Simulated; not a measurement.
# MgH2S2 (model structure): optical spectrum from first principles

Wanted: where MgH2S2 (model structure) starts to absorb, how strongly, and its refractive index. The structure is a model built here, which may or may not match a known phase. It was built so: All Mn replaced by Mg and O replaced by S in the P-3m1 structure of MnH2O2.

Calculated with an electronic-structure code; DFT, PBE, plane-wave PAW, default files, scalar-relativistic, independent-particle optical response without local fields.

Report form: the programs' logs are mostly left out.

**1. The structure**

It takes space group P-3m1 (No. 164, trigonal). The conventional cell has a = 3.953 Å, b = 3.953 Å, c = 5.449 Å, α = 90.00°, β = 90.00°, γ = 120.00°. S has 1 H at 1.20 Å and 3 Mg at 2.59 Å nearest. Nearest to Mg lie 6 S at 2.59 Å. H has 1 S at 1.20 Å nearest. All Mn replaced by Mg and O replaced by S in the P-3m1 structure of MnH2O2. Farther neighbours and most contacts between anions are not listed.

**2. Relaxation**

Spectra hang on bond lengths, so the cell is first brought to its minimum.

This step: DFT, PBE, plane-wave PAW, default files, scalar-relativistic, relaxation.

Contents of input.yaml:

```yaml
crystal:
  lattice:
    - [3.9527027, 0.0, 0.0]
    - [-1.97635135, 3.42314095, 0.0]
    - [0.0, 0.0, 5.44864865]
  atoms:
    - { symbol: S, position: [0.66666667, 0.33333333, 0.774] }
    - { symbol: S, position: [0.33333333, 0.66666667, 0.226] }
    - { symbol: Mg, position: [0.0, 0.0, 0.0] }
    - { symbol: H, position: [0.66666667, 0.33333333, 0.554] }
    - { symbol: H, position: [0.33333333, 0.66666667, 0.446] }
kpoints:
  mp_grid: { grid: [7, 7, 4] }
scf:
  occupations: { method: fermi_dirac, width: 0.05 }
hamiltonian:
  xc: pbe
  pseudopotentials: { kind: paw }
output:
  forces: true
  stress: true
relax:
  f_tol: 0.02
  max_steps: 50
  cell: {}
```

On the command line:

```
$ dft run input.yaml --threads 2 --pin off --max-ram 5120MiB --backend cpu --events-out ev --progress --plain --runs-dir out
```

It took 9.8 s on 2 threads of Arm Neoverse V2, shared host; peak memory 0.35 GiB.

Step by step:

| step | energy less that of the first step (eV) | largest force component (eV/Å) | pressure (GPa) | volume (Å³) |
| --- | --- | --- | --- | --- |
| 1 | 0.0000 | 5.6535 | 12.14 | 73.72 |
| 2 | -0.6648 | 2.2106 | 4.75 | 79.58 |
| 3 | -0.7915 | 0.7701 | 0.04 | 80.17 |
| 4 | -0.8402 | 0.0763 | -0.09 | 83.97 |
| 5 | -0.8425 | 0.0128 | -0.05 | 84.24 |
| 6 | -0.8439 | 0.0306 | 0.07 | 85.04 |
| 7 | -0.8439 | 0.0075 | 0.04 | 85.30 |
| 8 | -0.8439 | 0.0017 | 0.01 | 85.44 |
| 9* | -0.8506 | 0.0081 | 0.06 | 85.44 |
| 10 | -0.8508 | 0.0016 | 0.02 | 86.27 |
| 11 | -0.8508 | 0.0023 | 0.00 | 86.58 |
| 12* | -0.8511 | 0.0023 | 0.00 | 86.58 |

Relaxation steps marked * repeat the geometry before them on a plane-wave basis chosen anew for their cell, so energy and pressure can jump there.

The run keeps the 12 symmetry operations that it works with, so distortions that break them were not tested.

| cell as run | before | after | change |
| --- | --- | --- | --- |
| a (Å) | 3.953 | 4.003 | +1.3 % |
| b (Å) | 3.953 | 4.003 | +1.3 % |
| c (Å) | 5.449 | 6.238 | +14.5 % |
| volume (Å³/atom) | 14.74 | 17.32 | +17.4 % |

The atoms that moved most (Å, as changes of fractional coordinates times the final cell):

| atom | dx | dy | dz | length |
| --- | --- | --- | --- | --- |
| H4 | 0.000 | 0.000 | 0.194 | 0.194 |
| H5 | 0.000 | 0.000 | -0.194 | 0.194 |
| S1 | 0.000 | 0.000 | 0.174 | 0.174 |
| S2 | 0.000 | 0.000 | -0.174 | 0.174 |

The relaxation ends with a largest force component of 0.0023 eV/Å and a pressure of 0.00 GPa.

**3. Ground state and bands**

First the ground state: is it a metal or has it a gap?

This step: DFT, PBE, plane-wave PAW, default files, scalar-relativistic, ground state.

Contents of input.yaml:

```yaml
crystal:
  lattice:
    - [4.0031735423, 0.0, 0.0]
    - [-2.0015867712, 3.4668499834, 0.0]
    - [0.0, 0.0, 6.238163953]
  atoms:
    - { symbol: S, position: [0.6666666667, 0.3333333333, 0.8018513858] }
    - { symbol: S, position: [0.3333333333, 0.6666666667, 0.1981486142] }
    - { symbol: Mg, position: [0.0, 0.0, 0.0] }
    - { symbol: H, position: [0.6666666667, 0.3333333333, 0.5850253997] }
    - { symbol: H, position: [0.3333333333, 0.6666666667, 0.4149746003] }
kpoints:
  mp_grid: { grid: [7, 7, 4] }
  band_path:
    path:
      - [[0.0, 0.0, 0.0], [0.5, 0.0, 0.0], [0.33333333, 0.33333333, 0.0], [0.0, 0.0, 0.0], [0.0, 0.0, 0.5], [0.5, 0.0, 0.5], [0.33333333, 0.33333333, 0.5], [0.0, 0.0, 0.5]]
      - [[0.5, 0.0, 0.5], [0.5, 0.0, 0.0]]
      - [[0.33333333, 0.33333333, 0.0], [0.33333333, 0.33333333, 0.5]]
    npoints: 7
scf:
  occupations: { method: fermi_dirac, width: 0.05 }
  n_extra_bands: 9
hamiltonian:
  xc: pbe
  pseudopotentials: { kind: paw }
output:
  forces: true
  stress: true
  populations: true
  write_bands: true
```

Elapsed: 2.2 s, on 2 threads; peak memory 0.34 GiB; 4.2 s of CPU time.

This step gave:

* free energy: -3762.8229 eV
* Fermi energy: 3.886 eV
* gap by band count: 3.501 eV
* electrons: 24
* symmetry operations: 12
* pressure: -0.001051 GPa
* gap on the k-mesh: 3.501 eV
* volume: 86.58 Å³
* gap on the path: 3.501 eV
* least direct gap on the path: 3.527 eV

There is a gap, 3.50 eV on the path, so no carriers' term is needed. The cell is left with a pressure of 0.0 GPa after its relaxation.

The electronic bands at the labelled points (eV, zero at the Fermi level; v1 is the highest filled band, c1 the lowest empty one):

| point | v4 | v3 | v2 | v1 | c1 | c2 | c3 | c4 |
| --- | --- | --- | --- | --- | --- | --- | --- | --- |
| Γ | -2.50 | -2.50 | -1.85 | -1.85 | 1.68 | 2.13 | 4.15 | 5.89 |
| 0.43 of the way | -3.58 | -2.88 | -2.79 | -1.83 | 2.69 | 3.02 | 4.27 | 5.38 |
| M | -4.61 | -3.71 | -3.30 | -1.94 | 2.42 | 3.44 | 4.27 | 5.63 |
| 0.57 of the way | -4.78 | -3.57 | -3.53 | -2.50 | 3.34 | 3.86 | 4.01 | 5.45 |
| K | -4.94 | -3.50 | -3.50 | -2.92 | 3.67 | 4.08 | 4.08 | 5.43 |
| 0.43 of the way | -4.14 | -3.75 | -2.79 | -2.25 | 3.23 | 3.74 | 4.27 | 4.80 |
| Γ | -2.50 | -2.50 | -1.85 | -1.85 | 1.68 | 2.13 | 4.15 | 5.89 |
| 0.43 of the way | -2.48 | -2.48 | -1.87 | -1.87 | 2.06 | 2.37 | 3.94 | 5.77 |
| A | -2.44 | -2.44 | -1.91 | -1.91 | 2.60 | 3.23 | 3.96 | 4.11 |
| 0.43 of the way | -3.36 | -2.80 | -2.66 | -1.95 | 3.40 | 3.47 | 3.67 | 4.20 |
| L | -4.17 | -3.48 | -3.20 | -2.11 | 2.90 | 3.06 | 3.22 | 4.82 |
| 0.57 of the way | -4.55 | -3.38 | -3.18 | -2.58 | 3.15 | 3.18 | 4.12 | 5.54 |
| H | -4.81 | -3.21 | -3.05 | -3.05 | 3.22 | 3.22 | 4.82 | 5.75 |
| 0.43 of the way | -3.91 | -3.48 | -2.59 | -2.41 | 3.25 | 3.28 | 4.33 | 4.77 |
| A | -2.44 | -2.44 | -1.91 | -1.91 | 2.60 | 3.23 | 3.96 | 4.11 |
| jump to L | -4.17 | -3.48 | -3.20 | -2.11 | 2.90 | 3.06 | 3.22 | 4.82 |
| 0.57 of the way | -4.46 | -3.59 | -3.27 | -2.01 | 2.47 | 3.06 | 4.62 | 5.36 |
| M | -4.61 | -3.71 | -3.30 | -1.94 | 2.42 | 3.44 | 4.27 | 5.63 |
| jump to K | -4.94 | -3.50 | -3.50 | -2.92 | 3.67 | 4.08 | 4.08 | 5.43 |
| 0.57 of the way | -4.86 | -3.23 | -3.23 | -3.10 | 3.54 | 3.54 | 4.29 | 5.54 |
| H | -4.81 | -3.21 | -3.05 | -3.05 | 3.22 | 3.22 | 4.82 | 5.75 |

**4. Spectrum**

The spectrum is a sum over vertical transitions between filled and empty bands at the fixed density, so many empty bands are needed.

This step: DFT, PBE, plane-wave PAW, default files, scalar-relativistic, independent-particle optical response without local fields.

input.yaml, the sections that differ from step 3:

```yaml
kpoints:
  mp_grid: { grid: [7, 7, 4] }
scf:
  occupations: { method: fixed }
output:
  optics:
    e_range: [0, 20]
    de: 0.05
    sigma: 0.15
    nscf_kmesh: { grid: [9, 9, 4] }
    bands: auto
# crystal, hamiltonian: as in step 3
```

Wall time 38 s (2 threads); peak memory 0.83 GiB; 75 s of CPU time.

Read-outs, printed or worked out from the files:

```
electronic dielectric constant ε∞, mean over x, y and z (by symmetry where fewer were run)                                                          : 4.003
absorption onset, first axis (α over 10⁴ cm⁻¹, or the direct gap if that lies higher)                                                               : 3.527 eV
main peak of Im epsilon, first axis                                                                                                                 : 5.889 eV
photocurrent from vertical transitions in a film 500 nm thick on a perfect mirror (two passes), AM1.5G, no front reflection, all carriers collected : 0.3748 mA/cm²
least direct gap on the mesh                                                                                                                        : 3.527 eV
bands summed                                                                                                                                        : 63
spectra valid up to                                                                                                                                 : 34.93 eV
program's estimate of the k-sum error in Im epsilon                                                                                                 : 0.14 %
electrons in the f-sum                                                                                                                              : 15.54
```

Table of Im ε by photon energy; read off at these points:

| photon energy (eV) | E ∥ x or y | E ∥ z |
| --- | --- | --- |
| 3.00 | 0 | 0 |
| 3.50 | 0.143 | 1.1e-4 |
| 4.00 | 0.781 | 0.0106 |
| 4.50 | 1.46 | 0.0676 |
| 5.00 | 3.24 | 0.307 |
| 5.20 | 4.10 | 0.593 |
| 5.50 | 3.23 | 1.59 |
| 5.90 | 8.90 | 5.52 |
| 6.00 | 8.06 | 6.56 |
| 6.50 | 5.72 | 9.18 |
| 6.65 | 5.16 | 10.5 |
| 7.00 | 5.35 | 7.79 |
| 7.50 | 4.25 | 4.77 |
| 7.80 | 5.03 | 4.67 |
| 8.00 | 4.56 | 5.37 |
| 8.50 | 4.14 | 7.38 |
| 9.00 | 4.23 | 7.91 |
| 9.25 | 3.43 | 8.05 |
| 9.50 | 3.36 | 7.50 |
| 10.00 | 2.83 | 5.56 |
| 10.50 | 2.45 | 4.88 |
| 11.00 | 1.93 | 1.53 |
| 11.50 | 1.97 | 1.33 |
| 12.00 | 1.96 | 1.39 |
| 12.50 | 1.95 | 0.681 |
| 13.00 | 1.61 | 0.651 |
| 13.50 | 1.36 | 0.673 |
| 14.00 | 0.960 | 0.541 |
| 14.50 | 0.724 | 0.379 |
| 15.00 | 0.802 | 0.378 |
| 15.50 | 0.674 | 0.329 |
| 16.00 | 0.570 | 0.333 |
| 16.50 | 0.498 | 0.224 |
| 17.00 | 0.403 | 0.232 |
| 17.50 | 0.376 | 0.228 |
| 18.00 | 0.255 | 0.111 |
| 18.50 | 0.275 | 0.0952 |
| 19.00 | 0.278 | 0.0972 |
| 19.50 | 0.247 | 0.0817 |
| 20.00 | 0.227 | 0.0892 |

The Re ε by photon energy:

| photon energy (eV) | E ∥ x or y | E ∥ z |
| --- | --- | --- |
| 0 | 3.97 | 4.06 |
| 1 | 4.04 | 4.11 |
| 2 | 4.27 | 4.29 |
| 3 | 4.83 | 4.65 |
| 4 | 5.91 | 5.38 |
| 5 | 7.06 | 7.23 |
| 6 | 3.44 | 9.70 |
| 7 | 1.70 | 0.894 |
| 8 | 0.693 | 3.61 |
| 9 | -0.400 | 1.10 |
| 10 | -0.447 | -2.29 |
| 11 | -0.404 | -3.59 |
| 12 | -0.0983 | -1.78 |
| 13 | -0.550 | -1.02 |
| 14 | -0.610 | -0.819 |
| 15 | -0.240 | -0.420 |
| 16 | -0.188 | -0.255 |
| 17 | -0.0200 | -0.0476 |
| 18 | 0.111 | 0.0392 |
| 19 | 0.214 | 0.206 |
| 20 | 0.292 | 0.313 |

The reflectivity at normal incidence has structure finer than the step of the table below, so its rows give means over 1 eV, whole bins alone (the curve runs from 0 to 20 eV). Peaks (eV: height): E ∥ x or y 5.9: 34.0, 9.1: 31.1, 13.8: 35.7, 15.2: 27.8; E ∥ z 6.8: 37.7, 11.0: 72.2, 12.6: 70.5, 17.6: 41.0.

Reflectivity at normal incidence against photon energy; means over each step:

| photon energy (eV) | E ∥ x or y (%) | E ∥ z (%) |
| --- | --- | --- |
| 1 | 11.3 | 11.5 |
| 2 | 12.1 | 12.2 |
| 3 | 14.2 | 13.5 |
| 4 | 18.0 | 15.9 |
| 5 | 22.6 | 21.3 |
| 6 | 30.0 | 31.1 |
| 7 | 25.5 | 33.1 |
| 8 | 25.7 | 26.3 |
| 9 | 28.2 | 36.3 |
| 10 | 28.5 | 46.4 |
| 11 | 25.6 | 65.5 |
| 12 | 23.1 | 57.6 |
| 13 | 29.1 | 59.2 |
| 14 | 34.4 | 54.7 |
| 15 | 27.1 | 50.6 |
| 16 | 26.1 | 43.0 |
| 17 | 23.0 | 34.7 |
| 18 | 17.8 | 32.2 |
| 19 | 10.8 | 14.3 |

The refractive index n and extinction k by photon energy:

| photon energy (eV) | n, E ∥ x or y | k, E ∥ x or y | n, E ∥ z | k, E ∥ z |
| --- | --- | --- | --- | --- |
| 0 | 1.99 | 0 | 2.01 | 0 |
| 1 | 2.01 | 0 | 2.03 | 0 |
| 2 | 2.07 | 0 | 2.07 | 0 |
| 3 | 2.20 | 0 | 2.16 | 0 |
| 4 | 2.44 | 0.160 | 2.32 | 0.00229 |
| 5 | 2.72 | 0.595 | 2.69 | 0.0571 |
| 6 | 2.47 | 1.63 | 3.27 | 1.00 |
| 7 | 1.91 | 1.40 | 2.09 | 1.86 |
| 8 | 1.63 | 1.40 | 2.25 | 1.20 |
| 9 | 1.39 | 1.52 | 2.13 | 1.86 |
| 10 | 1.10 | 1.29 | 1.36 | 2.04 |
| 11 | 0.887 | 1.09 | 0.395 | 1.93 |
| 12 | 0.967 | 1.02 | 0.488 | 1.42 |
| 13 | 0.758 | 1.06 | 0.308 | 1.06 |
| 14 | 0.514 | 0.935 | 0.285 | 0.949 |
| 15 | 0.546 | 0.734 | 0.269 | 0.702 |
| 16 | 0.454 | 0.628 | 0.287 | 0.581 |
| 17 | 0.438 | 0.460 | 0.308 | 0.377 |
| 18 | 0.441 | 0.289 | 0.280 | 0.198 |
| 19 | 0.532 | 0.262 | 0.465 | 0.104 |
| 20 | 0.575 | 0.197 | 0.565 | 0.0790 |

Table of loss function −Im 1/ε at q → 0 by energy loss; read off at these points:

| energy loss (eV) | E ∥ x or y | E ∥ z |
| --- | --- | --- |
| 3.00 | 0 | 0 |
| 3.50 | 0.00461 | 0 |
| 4.00 | 0.0219 | 3.7e-4 |
| 4.50 | 0.0296 | 0.00184 |
| 5.00 | 0.0537 | 0.00587 |
| 5.50 | 0.0592 | 0.0178 |
| 6.00 | 0.105 | 0.0478 |
| 6.50 | 0.161 | 0.0694 |
| 7.00 | 0.170 | 0.127 |
| 7.50 | 0.204 | 0.179 |
| 8.00 | 0.214 | 0.128 |
| 8.50 | 0.239 | 0.128 |
| 9.00 | 0.234 | 0.124 |
| 9.50 | 0.294 | 0.124 |
| 10.00 | 0.345 | 0.154 |
| 10.50 | 0.375 | 0.128 |
| 11.00 | 0.495 | 0.101 |
| 11.50 | 0.501 | 0.231 |
| 12.00 | 0.508 | 0.273 |
| 12.50 | 0.475 | 0.196 |
| 13.00 | 0.557 | 0.442 |
| 13.50 | 0.589 | 0.545 |
| 14.00 | 0.742 | 0.562 |
| 14.50 | 1.06 | 0.742 |
| 15.00 | 1.14 | 1.18 |
| 15.50 | 1.37 | 1.78 |
| 16.00 | 1.58 | 1.89 |
| 16.50 | 1.95 | 3.04 |
| 17.00 | 2.48 | 4.13 |
| 17.50 | 2.65 | 3.92 |
| 17.90 | 3.45 | 8.19 |
| 18.00 | 3.29 | 8.00 |
| 18.50 | 2.03 | 3.51 |
| 19.00 | 2.26 | 1.88 |
| 19.50 | 1.94 | 1.10 |
| 20.00 | 1.66 | 0.843 |

At chosen wavelengths:

| wavelength (nm) | n xy | k xy | R (%) xy | 1/α xy | n z | k z | R (%) z | 1/α z |
| --- | --- | --- | --- | --- | --- | --- | --- | --- |
| 1550 | 2.00 | 0.000 | 11.2 | over 1 mm | 2.02 | 0.000 | 11.5 | over 1 mm |
| 800 | 2.04 | 0.000 | 11.6 | over 1 mm | 2.05 | 0.000 | 11.8 | over 1 mm |
| 633 | 2.06 | 0.000 | 12.1 | over 1 mm | 2.07 | 0.000 | 12.1 | over 1 mm |
| 532 | 2.10 | 0.000 | 12.6 | over 1 mm | 2.09 | 0.000 | 12.5 | over 1 mm |
| 405 | 2.21 | 0.000 | 14.2 | over 1 mm | 2.16 | 0.000 | 13.5 | over 1 mm |
| 248 | 2.72 | 0.594 | 23.4 | 33 nm | 2.69 | 0.057 | 21.0 | 346 nm |
| 193 | 2.03 | 1.521 | 29.4 | 10 nm | 3.03 | 1.395 | 33.3 | 11 nm |

Rows near the edge hang on the gap, which this functional as a rule makes too small, and phonon-assisted absorption is left out.

Through 1 µm of it, D65 light comes out colourless (x = 0.315, y = 0.331; 78 % transmitted).

At 1064 nm the birefringence n(z) − n(x) is +0.016: the crystal is uniaxial positive at this level.

The f-sum over the summed bands holds 15.5 of the cell's 24 electrons outside the frozen cores, 12 of which lie in bands more than 12 eV below the Fermi level, whose transitions come at higher energies. Up to 20 eV the strength has a mean oscillator energy of 8.3 eV, well above the main peak, so higher transitions carry much of it.

**5. Static response with local fields**

A static field by perturbation theory: the induced potential is included, and the Born charges come with it.

This step: DFT, PBE, plane-wave PAW, default files, scalar-relativistic, static field response by perturbation theory with local fields.

input.yaml: that of step 4 with these lines changed.

```diff
@@ -18,8 +18,2 @@
   pseudopotentials: { kind: paw }
-output:
-  optics:
-    e_range: [0, 20]
-    de: 0.05
-    sigma: 0.15
-    nscf_kmesh: { grid: [9, 9, 4] }
-    bands: auto
+dielectric: {}
```

Wall time 34 s (2 threads); peak memory 0.61 GiB.

Numbers from this step:

| Quantity | Value |
| --- | --- |
| electronic dielectric constant ε∞, mean over x, y and z (by symmetry where fewer were run) | 3.563 |

ε∞ with local fields:

```
3.68 0.00 0.00
0.00 3.68 0.00
0.00 0.00 3.33
```

Diagonal elements. Born, by row:

| atom | Z*xx (e) | Z*yy (e) | Z*zz (e) |
| --- | --- | --- | --- |
| S1 | -1.213 | -1.213 | -0.831 |
| S2 | -1.213 | -1.213 | -0.831 |
| Mg3 | 2.362 | 2.362 | 1.469 |
| H4 | 0.032 | 0.032 | 0.096 |
| H5 | 0.032 | 0.032 | 0.096 |

The principal values of the ε∞ with local fields are 3.33, 3.68 and 3.68.

**6. Summary of results**

```
gap on the path                                                                                                                                     : 3.50 eV
least direct gap on the path                                                                                                                        : 3.53 eV
electronic dielectric constant ε∞, mean over x, y and z (by symmetry where fewer were run) (independent particles)                                  : 4.00
absorption onset, first axis (α over 10⁴ cm⁻¹, or the direct gap if that lies higher)                                                               : 3.53 eV
main peak of Im epsilon, first axis                                                                                                                 : 5.89 eV
photocurrent from vertical transitions in a film 500 nm thick on a perfect mirror (two passes), AM1.5G, no front reflection, all carriers collected : 0.375 mA/cm²
electronic dielectric constant ε∞, mean over x, y and z (by symmetry where fewer were run) (static response with local fields)                      : 3.56
```

In words: At this level (PBE, independent particles) MgH2S2 has a mean ε∞ = 4.00 (3.56 with local fields) and n = 2.00 at 1550 nm (E ∥ x); absorption sets in near 3.5 eV, and Im ε peaks at 5.9 eV (E ∥ x). The cell grew by 17.4 % in volume. The gap on the path, 3.50 eV, is indirect by a hair: the least direct gap lies 26 meV higher. Absorption passes 10⁴ cm⁻¹ from the direct gap on, 3.53 eV, in the ultraviolet, so the visible is passed. Distinct maxima of Im ε, read by a parabola through the highest points, lie at 5.21 eV (4.1), 5.89 eV (8.9), 7.79 eV (5.0) and 8.86 eV (4.5) for E ∥ x or y. The static values by axis are 3.97 (xy), 4.06 (z). The f-sum over the summed bands holds 15.5 of the cell's 24 electrons outside the frozen cores, 12 of which lie in bands more than 12 eV below the Fermi level, whose transitions come at higher energies. Up to 20 eV the strength has a mean oscillator energy of 8.3 eV, well above the main peak, so higher transitions carry much of it. Through 1 µm of it, D65 light comes out colourless (x = 0.315, y = 0.331; 78 % transmitted). In the base spectrum excitons and phonon-assisted transitions are missing, and so are local fields; PBE gaps are as a rule too small, which pulls the onset down and ε∞ up. In the base run ε includes the program's bounded estimate of what the bands above those summed add. The cell grew by 17 % in the relaxation, which can come from the guessed start or, where layers or molecules are weakly bound, from the missing dispersion term; a larger cell lowers ε.

[Logs are printed without paths, hosts, clocks, repeated set-up lines and the standing remarks that a program may print on its own settings, such as how far it seeks lower states.]

[Hosts, paths, dates, database ids (printed as entryN), source tags and the programs' standing remarks are cut or masked in the printed files.]
